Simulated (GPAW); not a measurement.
# TiSi2: what the settings do to the optical spectrum, part 2 of 2

Settings are changed, step by step, from a base run on TiSi2.

GPAW 26.7.0; DFT, PBE, plane-wave PAW (GPAW data sets), scalar-relativistic, RPA, optical limit.

So far. Step 5 (Carrier damping, 0.01 eV): The most distinct maxima of the Im ε (base run) lie at 1.04 and 1.88 eV, the highest at 1.04 eV.  Step 7 (Local-field cutoff, 130 eV): The Im ε (base run) has a distinct peak at 3.81 eV. 

**8. Coarser mesh, 8×8×8**

The spectrum is a sum over the zone, so the mesh is the first thing to converge.

This step: DFT, PBE, plane-wave PAW (GPAW data sets), scalar-relativistic, bands at fixed density (GPAW 26.7.0).

Contents of nscf.py:

```python
from ase.dft.bandgap import bandgap
from gpaw import GPAW, FermiDirac

calc = GPAW('gs.gpw').fixed_density(kpts={'size': (8, 8, 8), 'gamma': True}, nbands=55, convergence={'bands': 49},
                                    occupations=FermiDirac(0.05), txt='nscf.txt')
print('gap (eV)', bandgap(calc, output=None)[0])
print('direct gap (eV)', bandgap(calc, direct=True, output=None)[0])
print('top band over the Fermi level (eV)', min(calc.get_eigenvalues(kpt=k)[48] for k in range(len(calc.get_ibz_k_points()))) - calc.get_fermi_level())
calc.write('full.gpw', mode='all')
```

Command:

```
OMP_NUM_THREADS=1 python nscf.py
```

Numbers of over 12 decimals in the logs are rounded to 6 here.

The log of the run:

```text
Diagonalizing LCAO Hamiltonian
Converting LCAO to pw mode
convergence criteria:
- Maximum integral of absolute [eigenst]ate change: 4e-08 eV^2 / valence electron
maximum number of iterations: 150

SCF iterations
|iter     |      energy | eigst |  dens |
|iter:   1||             | +2.25 |       |
|iter:   2||             | +1.53 |       |
|iter:   3||             | +0.54 |       |
[...]
|iter:  11||             | -6.54 |       |
|iter:  12||             | -7.32 |       |
|iter:  13||             | -7.86c|       |
SCF steps: 13
  __  _  _
 | _ |_)|_||  |
 |__||  | ||/\| - 26.7.0

Versions:
  Python: 3.12.14
  ASE:    3.29.0
  Numpy:  2.5.5
  Scipy:  1.18.1
  Libxc:  7.0.0

Input parameters:
  mode=PW(ecut=400.0),
  convergence={'bands': 49},
  gpts=array([35, 35, 18]),
  kpts=MonkhorstPack(size=(8, 8, 8), gamma=True),
  maxiter=150,
  nbands=55,
  occupations=Occupations(name='fermi-dirac', width=0.05, fixmagmom=False),
  parallel={},
  xc=XC(name='PBE')

--- standard output ---
gap (eV) 0.0
direct gap (eV) 0.0
top band over the Fermi level (eV) 14.650135
```

The job ended after 3.9 min (1 thread of Intel Xeon 6975P-C (Granite Rapids), shared host; peak memory 0.46 GiB).

**9. Dielectric function on the coarser mesh, 8×8×8**

A change of the response mesh tests the sum over the zone.

This step: DFT, PBE, plane-wave PAW (GPAW data sets), scalar-relativistic, RPA, optical limit (GPAW 26.7.0).

Contents of df.py:

```python
from gpaw.response.df import DielectricFunction

df = DielectricFunction('full.gpw', frequencies={'type': 'nonlinear', 'domega0': 0.03, 'omega2': 8},
                        ecut=80,
                        eta=0.1,
                        nbands=49,
                        rate=0.1,
                        txt='df.txt')
for direction in ['x']:
    df.get_dielectric_function(xc='RPA', direction=direction, filename=f'df_{direction}.csv')
```

Command:

```
OMP_NUM_THREADS=1 python df.py
```

The log of the run:

```text
Using integrator: PointIntegrator
NonLinearFrequencyDescriptor(from 0.000 to 74.322 eV, 512 points)
Nonperiodic BCs:  [False False False]
Using integrator: PointIntegrator
NonLinearFrequencyDescriptor(from 0.000 to 74.322 eV, 512 points)
Nonperiodic BCs:  [False False False]
Using integrator: PointIntegrator

Calculating chi0 body with:
    Ground state adapter containing:
    Number of spins: 1
    Number of kpoints: 512
    Number of irreducible kpoints: 150
    Number of completely occupied states: 18
    Number of partially occupied states: 22

[...]
Integral kind: spectral function wings

Calculating drude chi0 with:
    Number of frequency points:512
    Plasma frequency decay rate: 0.1 eV

    Ground state adapter containing:
    Number of spins: 1
    Number of kpoints: 512
    Number of irreducible kpoints: 150
    Number of completely occupied states: 18
    Number of partially occupied states: 22

Symmetries of q_c:
    Direct symmetries (Uq -> q): 4
    Indirect symmetries (TUq -> q): 0
In total 4 allowed symmetries.

150 groups of equivalent kpoints. 70.703125% reduction.

Integral kind: intraband
Plasma frequency:
[[2.96+0.j 0.  -0.j 0.  -0.j]
 [0.  -0.j 1.93+0.j 0.  +0.j]
 [0.  -0.j 0.  +0.j 3.63+0.j]]
```

The job ended after 74 s (1 thread; peak memory 0.82 GiB).

The sum runs over mesh points 0.23 Å⁻¹ apart with no interpolation, so peaks are partly noise of the mesh, and the Drude plasma energy, a sum over the Fermi surface, isn't converged.

The runs together. Table of Im ε by photon energy; read off at these points:

```
photon energy (eV)  base run  dielectric function on the coarser mesh, 8×8×8
              0.50      48.7                                            39.0
              1.00      31.4                                            34.4
              1.50      21.5                                            24.5
              1.88      24.9                                            21.8
              2.00      24.0                                            20.8
              2.50      20.8                                            20.5
              3.00      20.2                                            19.7
              3.50      20.4                                            19.6
              4.00      18.7                                            18.3
              4.50      15.4                                            14.5
              5.00      14.8                                            15.3
              5.50      13.4                                            12.8
              6.00      11.2                                            12.6
              6.50      8.46                                            7.87
              7.00      7.11                                            6.92
              7.50      5.30                                            5.55
              8.00      3.79                                            4.02
              8.50      3.67                                            3.53
              9.00      2.52                                            2.53
              9.50      1.93                                            1.84
             10.00      1.45                                            1.54
             10.50      1.18                                            1.16
             11.00      1.02                                           0.984
             11.50     0.852                                           0.893
             12.00     0.772                                           0.772
             12.50     0.719                                           0.709
             13.00     0.605                                           0.617
             13.50     0.488                                           0.509
             14.00     0.388                                           0.394
             14.50     0.357                                           0.350
```

**10. What came out**

The carriers' damping of 0.1 eV is typed, not computed; it shapes the response at the lowest energies. The curves end at 15 eV, about where the summed bands run out. In this version of GPAW the matrix elements of the optical limit are incomplete, which can lower ε − 1 by up to a tenth where first-row anions or d states rule, and shift it by more in d metals. GPAW's carrier term has the form −ωp²/(ω + i·rate)², which damps like twice the rate and fails at low energy, so the curves leave the lowest energies out. In the base run the sum runs over mesh points 0.18 Å⁻¹ apart with no interpolation, so peaks are partly noise of the mesh, and the Drude plasma energy, a sum over the Fermi surface, isn't converged.

[Machine, clock and banner lines and Python warnings are left out of the logs.]

[Logs are printed without paths, hosts, clocks, repeated set-up lines and the standing remarks that a program may print on its own settings, such as how far it seeks lower states.]

[Hosts, paths, dates, database ids (printed as entryN), source tags and the programs' standing remarks are cut or masked in the printed files.]
